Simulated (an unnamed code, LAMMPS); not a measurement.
## Molecular dynamics of a frame of liquid ZrO2 from 3073 K, run at 600 K (126 atoms)

Wanted: a short trajectory of a frame of liquid ZrO2 from 3073 K, run at 600 K (126 atoms) with its pair distributions.

Method: Kohn-Sham DFT, PBE, PAW (set soft_2), plane waves, in the unnamed code.

**1. Starting point**

The cell holds 126 atoms: 84 O and 42 Zr. Its edges and angles: a = 12.353 Å, b = 12.353 Å, c = 12.353 Å, α = 90.0°, β = 90.0°, γ = 90.0°. 126 atoms (84 O, 42 Zr) placed at random at 4.46 g/cm³, melted at 4500 K for 20 ps at fixed volume with the Morse and Coulomb pair potential with partial charges (Pedone, Malavasi, Menziani, Cormack and Segre, J. Phys. Chem. B 110, 11780 (2006)). Snapshot at the end of a hold of 20 ps at 3073 K and zero pressure.

Before any run, some limits are plain. The starting topology of bonds comes from the classical model. The cell was made at 3073 K but the dynamics is set to 600 K: the trajectory isn't one at 3073 K. The Brillouin zone is sampled at Γ only, in a cell whose shortest periodic width is 12 Å.

**2. Making the structure**

A classical potential supplies the starting structure, since it reaches far longer times than DFT.

This step: classical MD, Morse and Coulomb pair potential with partial charges (Pedone, Malavasi, Menziani, Cormack and Segre, J. Phys. Chem. B 110, 11780 (2006)) (LAMMPS 22 Jul 2025 - Update 4).

in.lmp

```
# melt-quench of O84Zr42
units metal
atom_style charge
boundary p p p
region box block 0 12.4475 0 12.4475 0 12.4475
create_box 2 box
mass 1 15.9990   # O
mass 2 91.2240   # Zr
create_atoms 1 random 84 649187 NULL overlap 1.5 maxtry 2000
create_atoms 2 random 42 649194 NULL overlap 1.5 maxtry 2000
pair_style hybrid/overlay pedone 5.5 coul/long 8.0
pair_coeff * * coul/long
pair_coeff 1 1 pedone 0.042395 1.379316 3.618701 22   # O-O
pair_coeff 1 2 pedone 0.206237 2.479675 2.436997 1   # Zr-O
set type 1 charge -1.2
set type 2 charge 2.4
kspace_style pppm 1.0e-4
neigh_modify delay 0 every 1 check yes
thermo_style custom step time temp pe press density
thermo_modify norm yes
timestep 0.002
thermo 100
min_style cg
minimize 1e-4 1e-4 200 2000
reset_timestep 0
velocity all create 4500 649188 mom yes dist gaussian
fix lim all nve/limit 0.05
fix lan all langevin 4500 4500 0.2 649189 zero yes
thermo 500
run 1000 post no
unfix lim
unfix lan
thermo 1666
fix md all nvt temp 4500 4500 0.2
# [... 10 lines left out ...]
compute msd all msd com yes
thermo 2500
fix md all npt temp 3073 3073 0.2 iso 0 0 2
run 10000 post no
print "== T3073: mean square displacement over the hold $(c_msd[4]:%.2f) A^2"
unfix md
uncompute msd
write_dump all custom T3073.dump id type xs ys zs modify sort id
```

Run with:

```
lmp -in in.lmp -log none -nocite
```

Numbers of over 12 decimals in the logs are rounded to 6 here.

What it wrote:

```text
LAMMPS (22 Jul 2025 - Update 4)
Created orthogonal box = (0 0 0) to (12.4475 12.4475 12.4475)
Created 84 atoms
Created 42 atoms
PPPM initialization ...
  G vector (1/distance) = 0.3906036
  grid = 15 15 15
  estimated relative force accuracy = 4.225848e-05
   Step          Time           Temp          PotEng         Press         Density
         0   0              0             -1.3558448      909401.45      4.4559489
        92   0.184          0             -15.008405     -76104.264      4.4559489
Minimization stats:
  Stopping criterion = energy tolerance
[... 25 lines left out ...]
   Step          Time           Temp          PotEng         Press         Density
[... 4 lines left out ...]
   Step          Time           Temp          PotEng         Press         Density
[... 2 lines left out ...]
     25000   50             3233.6897     -14.645859     -27201.211      4.7279581
     27500   55             2665.2433     -14.705444      12361.293      4.8231104
     30000   60             3104.534      -14.663279     -17392.075      4.6445496
     31000   62             3355.5474     -14.673813     -12130.193      4.5589171
== T3073: mean square displacement over the hold 28.18 A^2
```

**3. Single point at the start**

The forces at the start show how far the geometry lies from a minimum of this functional.

input.yaml

```yaml
crystal:
  lattice:
    - [12.35307, 0.0, 0.0]
    - [0.0, 12.35307, 0.0]
    - [0.0, 0.0, 12.35307]
  atoms:
    - { symbol: O, position: [0.84091, 0.57185, 0.44434] }
    - { symbol: O, position: [0.90248, 0.50502, 0.22006] }
    - { symbol: O, position: [0.15954, 0.27893, 0.82647] }
    - { symbol: O, position: [0.60843, 0.66481, 0.34638] }
    - { symbol: O, position: [0.14751, 0.16899, 0.44585] }
    - { symbol: O, position: [0.30682, 0.51526, 0.74073] }
    - { symbol: O, position: [0.13661, 0.41242, 0.58152] }
    - { symbol: O, position: [0.30657, 0.25304, 0.34279] }
    - { symbol: O, position: [0.5649, 0.46638, 0.57607] }
    - { symbol: O, position: [0.67233, 0.28937, 0.89456] }
    - { symbol: O, position: [0.69945, 0.16843, 0.68581] }
    - { symbol: O, position: [0.84846, 0.23439, 0.04432] }
    - { symbol: O, position: [0.35481, 0.88945, 0.06965] }
    - { symbol: O, position: [0.14434, 0.59839, 0.23269] }
    - { symbol: O, position: [0.51222, 0.32283, 0.4075] }
    - { symbol: O, position: [0.49179, 0.87604, 0.63214] }
    - { symbol: O, position: [0.42862, 0.95683, 0.87915] }
    - { symbol: O, position: [0.21508, 0.92415, 0.29684] }
    - { symbol: O, position: [0.98248, 0.76442, 0.51161] }
    - { symbol: O, position: [0.89756, 0.38139, 0.59536] }
    - { symbol: O, position: [0.48946, 0.33561, 0.7591] }
    - { symbol: O, position: [0.90602, 0.25264, 0.27841] }
    - { symbol: O, position: [0.59996, 0.88623, 0.25608] }
    - { symbol: O, position: [0.7026, 0.05565, 0.99551] }
    - { symbol: O, position: [0.28714, 0.18764, 0.66767] }
    - { symbol: O, position: [0.09194, 0.32352, 0.23042] }
    - { symbol: O, position: [0.63991, 0.70055, 0.83088] }
    - { symbol: O, position: [0.51446, 0.17919, 0.59818] }
    - { symbol: O, position: [0.96022, 0.67299, 0.9857] }
    - { symbol: O, position: [0.81174, 0.44044, 0.06031] }
    - { symbol: O, position: [0.8628, 0.62667, 0.65233] }
    - { symbol: O, position: [0.40386, 0.74675, 0.83696] }
    [... 88 atom lines left out ...]
    - { symbol: Zr, position: [0.01495, 0.21032, 0.85562] }
    - { symbol: Zr, position: [0.04225, 0.53497, 0.89301] }
    - { symbol: Zr, position: [0.33597, 0.54758, 0.21309] }
    - { symbol: Zr, position: [0.60026, 0.05862, 0.27326] }
    - { symbol: Zr, position: [0.62934, 0.03201, 0.59409] }
    - { symbol: Zr, position: [0.21539, 0.76446, 0.15812] }
kpoints:
  mp_grid: { grid: [1, 1, 1] }
hamiltonian:
  xc: pbe
scf:
  occupations: { method: fermi_dirac, width: 0.265 }
output:
  forces: true
```

Run with:

```
dft run input.yaml --threads 6 --pin off --max-ram 76800MiB --backend cuda --events-out ev --progress --plain --runs-dir out
```

What it wrote:

```text
band count auto-derived: 673 (N_el = 1008.0; filled up to band 504; 630 by the electrons, moments and atoms)
Engine: dft, x86_64-unknown-linux-gnu
Pseudopotentials: kind: paw
Pseudopotential: O, paw, valence charge 6, recommended cutoff 420 eV (normal), O.paw
Pseudopotential: Zr, paw, valence charge 12, recommended cutoff 420 eV (normal), Zr.paw
Functional definition: PBE
  parameter kappa = 0.804
  parameter beta = 0.066725
  exchange = pbe_x(kappa = kappa, mu = beta*pi^2/3)
  correlation = pbe_c(beta = beta)
device memory: the entry about to start is reckoned to put 5.4 GiB on a device that reports 64.5 GiB free
GPU FFT provider: cuFFT
GPU libraries: cuBLAS 13.8.2, cuFFT 12.4.0, cuSOLVER 12.3.4
Crystal: 126 atoms, lattice volume = 1885.058 Å³
Basis set: ecut = 420 eV, 37073 PW (Γ), exchange–correlation on 180×180×180 points (8 copies of the dense FFT grid, shifted against one another)
Bands: 673, of which v1, the nominal top of the filled ones, is band 504 counted from 1 (503 counted from 0)
Symmetry: 1 space group operations
Space group: P1 (ITA 1), of the structure as read, at distance tolerance 1.2e-4 Å
k-points: 1
Non-local potential: O, projectors of the file, l = 0: 2, l = 1: 2, l = 2: 1
Non-local potential: Zr, projectors of the file, l = 0: 3, l = 1: 2, l = 2: 2, l = 3: 2
PAW form: soft (Blöchl's): semilocal exchange-correlation on the pseudo side does not see the compensation charge
PAW one-centre angular grid: O, 110 points (default); XC on 64 Gauss nodes
PAW one-centre angular grid: Zr, 590 points (default); XC on 64 Gauss nodes
Initial density: superposition of atomic densities (neutral atoms: chi_scale 0, normalization atom), corrected by the library's trained network
Initial wavefunctions: pseudopotential atomic-orbital guess
GPU buffer pool allocated for 729000 grid points (all kernels)
GPU transforms: local potential and band sums: pruned to the plane-wave sphere, on 81×81×81
Functional: x = pbe(κ = 0.804, μ = 0.219515), c = pbe(β = 0.066725)
SCF iter   1: F=—  HF=-223542.684018 eV  |F-HF|=—  |Δ(HF+E_count)|=         —  Δρ=6.22e-3  dr2=1.11e0  ethr=1.77e-3  ⟨swp⟩=5.0  Hψ=2397  notcnv=0
preconditioner: auto → LDOS  [insulator: Δε(μ)=0.789 eV  Ē_g=10.439 eV  σ=0.265 eV  W_gap=0.63  n_scr=460 (ndim 8)  ℏωp=22.2 eV  f_vac=0.101  D(μ)=5.81/eV (n_scr^D=18)  ε∞_Penn≈5.5  β→1.0]
SCF iter   2: F=—  HF=-223543.103963 eV  |F-HF|=—  |Δ(HF+E_count)|=   4.20e-1  Δρ=9.71e-3  dr2=2.76e0  ethr=1.10e-4  ⟨swp⟩=2.0  Hψ=1089  notcnv=0
SCF iter   3: F=—  HF=-223542.722900 eV  |F-HF|=—  |Δ(HF+E_count)|=   3.81e-1  Δρ=5.78e-3  dr2=7.45e-1  ethr=1.10e-4  ⟨swp⟩=2.0  Hψ=1068  notcnv=0
SCF iter   4: F=—  HF=-223542.589848 eV  |F-HF|=—  |Δ(HF+E_count)|=   1.33e-1  Δρ=1.06e-3  dr2=3.45e-2  ethr=7.39e-5  ⟨swp⟩=2.0  Hψ=1044  notcnv=0
SCF iter   5: F=—  HF=-223542.585272 eV  |F-HF|=—  |Δ(HF+E_count)|=   4.58e-3  Δρ=3.28e-4  dr2=2.24e-3  ethr=3.42e-6  ⟨swp⟩=2.0  Hψ=925  notcnv=0
SCF iter   6: F=—  HF=-223542.583334 eV  |F-HF|=—  |Δ(HF+E_count)|=   1.94e-3  Δρ=1.42e-4  dr2=3.48e-4  ethr=2.23e-7  ⟨swp⟩=2.0  Hψ=977  notcnv=0
SCF iter   7: F=—  HF=-223542.583425 eV  |F-HF|=—  |Δ(HF+E_count)|=   9.09e-5  Δρ=6.18e-5  dr2=5.43e-5  ethr=3.45e-8  ⟨swp⟩=2.0  Hψ=978  notcnv=0
SCF iter   8: F=—  HF=-223542.590016 eV  |F-HF|=—  |Δ(HF+E_count)|=   6.59e-3  Δρ=3.44e-5  dr2=2.08e-5  ethr=5.39e-9  ⟨swp⟩=2.0  Hψ=1178  notcnv=0
SCF iter   9: F=—  HF=-223542.590021 eV  |F-HF|=—  |Δ(HF+E_count)|=   5.04e-6  Δρ=1.54e-5  dr2=4.11e-6  ethr=2.06e-9  ⟨swp⟩=2.0  Hψ=955  notcnv=0
SCF iter  10: F=—  HF=-223542.590022 eV  |F-HF|=—  |Δ(HF+E_count)|=   4.16e-7  Δρ=8.85e-6  dr2=1.37e-6  ethr=4.08e-10  ⟨swp⟩=2.0  Hψ=986  notcnv=0
SCF iter  11: F=—  HF=-223542.590022 eV  |F-HF|=—  |Δ(HF+E_count)|=   4.20e-8  Δρ=4.32e-6  dr2=2.41e-7  ethr=1.36e-10  ⟨swp⟩=2.0  Hψ=930  notcnv=0
SCF iter  12: F=-223542.590022 eV  HF=-223542.590022 eV  |F-HF|=5.56e-9  |Δ(HF+E_count)|=   1.26e-7  Δρ=1.83e-6  dr2=4.09e-8  ethr=9.92e-12  ⟨swp⟩=4.0  Hψ=1687  notcnv=0
SCF 1 converged in 12 iterations: F = -223542.590022 eV  dr2 = 4.09e-8
  greatest PAW one-centre occupation: 0.996 electrons in one spin orbital (limit 2), on the Zr atom at site 118 (counted from 0), in its partial waves of l = 0
SCF converged after 12 iterations
Free energy (F): -223542.590022 eV
Harris-Foulkes:  -223542.590022 eV  (|F-HF|=5.56e-9)
Internal energy: -223541.111035 eV  (E = F + TS)
E sigma→0 (E₀):  -223541.850529 eV
Entropy (-TS):   -1.478986 eV (-11.738 meV/atom)
Fermi energy:    8.970218 eV
--- Per-component energies (eV) ---
  E_band       = -7208.092786
  E_kinetic    = 28565.137619
  E_local      = -73457.481265  (includes V_loc(G=0)·N_el)
  E_nonlocal   = 7223.976967
  E_hartree    = 26326.870181
  E_xc         = -12987.670889
  E_vxc        = -15919.660873  (∫ρ·V_xc dr)
  E_paw        = -137270.022256  (= ΣΔE_a)
  E_vpaw       = -6274.015481  (= ΣTr[D̂ρ^β])
  E_aug_tail   = 0.205195  (compensation charges beyond the density's cutoff)
  E_ewald      = -61942.126588
  E_smearing   = -1.478986  (= −TS)
  E_closure    = -0.000000  (closes the sum)
  Σ components = -223542.590022   (vs F -223542.590022, Δ=0.00e0)
--- Forces (eV/Å), atoms counted from 1 ---
  atom   1  O      0.23773163     0.16565433    -0.02952973
  atom   2  O      0.15900030    -2.52066567    -0.55214617
  atom   3  O      0.98999074     0.54368084     0.10289281
  atom   4  O      0.50450178    -0.66092886     0.91762105
  atom   5  O     -1.18248248     1.17653105    -0.10121307
  atom   6  O     -0.32755532    -0.05820501    -2.30314627
  atom   7  O      1.04046026     0.07669615     0.67888839
  atom   8  O     -0.70032268     0.56495743     1.01374236
  atom   9  O      0.27781625     1.10317622    -1.82176371
  atom  10  O      0.01816058    -0.25147824    -0.39541106
  atom  11  O      0.30091266     0.75305357     0.07902064
  atom  12  O      0.59061045     0.68872925    -0.76987395
  atom  13  O     -1.50519447    -0.01942076    -0.19406653
  atom  14  O      0.44799713     0.90530113    -0.40200024
[...]
atom 125  Zr     0.22925598     2.42619298    -1.62179741
  atom 126  Zr     2.60360232     1.58954350    -0.30046866
  max |Σ_I F_I| component: 4.88e-5 eV/Å
```

The job ended after 3.8 s (1 × NVIDIA H100 80GB HBM3 with 6 threads of AMD EPYC 7R13 (Zen 3), shared host; peak memory 1.3 GiB; 5 s of CPU time).

Reading the cycles: dr2 is the Hartree energy of the density residual (eV), the measure of convergence; HF is the Harris–Foulkes estimate of the energy, which meets the free energy F at convergence.

That memory is the host's; the program planned up to 5.4 GiB on the GPU.

Numbers from this run:

```
free energy            : -223542.5900 eV
free energy per atom   : -1774.1475 eV/atom
SCF cycles             : 12
r.m.s. force component : 1.324 eV/Å
longest force          : 5.92 eV/Å
Fermi energy           : 8.97 eV
```

The r.m.s. force component of 1.3 eV/Å sets the starting point.

Neighbours are counted within 2.82 Å (O-Zr).

Length of the force by element and coordination:

| element | coordination | atoms | mean length of the force (eV/Å) | spread | least | most |
| --- | --- | --- | --- | --- | --- | --- |
| O | all | 84 | 1.67 | 0.849 | 0.226 | 4.38 |
| O | 2 | 15 | 1.59 | 0.956 | 0.226 | 4.38 |
| O | 3 | 58 | 1.74 | 0.858 | 0.252 | 4.26 |
| O | 4 | 11 | 1.44 | 0.535 | 0.579 | 2.40 |
| Zr | all | 42 | 2.73 | 1.13 | 0.434 | 5.92 |
| Zr | 4 | 1 | 2.88 | 0 | 2.88 | 2.88 |
| Zr | 5 | 10 | 2.77 | 1.27 | 1.18 | 5.31 |
| Zr | 6 | 24 | 2.78 | 0.862 | 1.15 | 4.26 |
| Zr | 7 | 6 | 2.44 | 1.80 | 0.434 | 5.92 |
| Zr | 8 | 1 | 2.83 | 0 | 2.83 | 2.83 |

[end of part 1 of 3]

[Logs are printed without paths, hosts, clocks, repeated set-up lines and the standing remarks that a program may print on its own settings, such as how far it seeks lower states.]

[Hosts, paths, dates, database ids (printed as entryN), source tags and the programs' standing remarks are cut or masked in the printed files.]
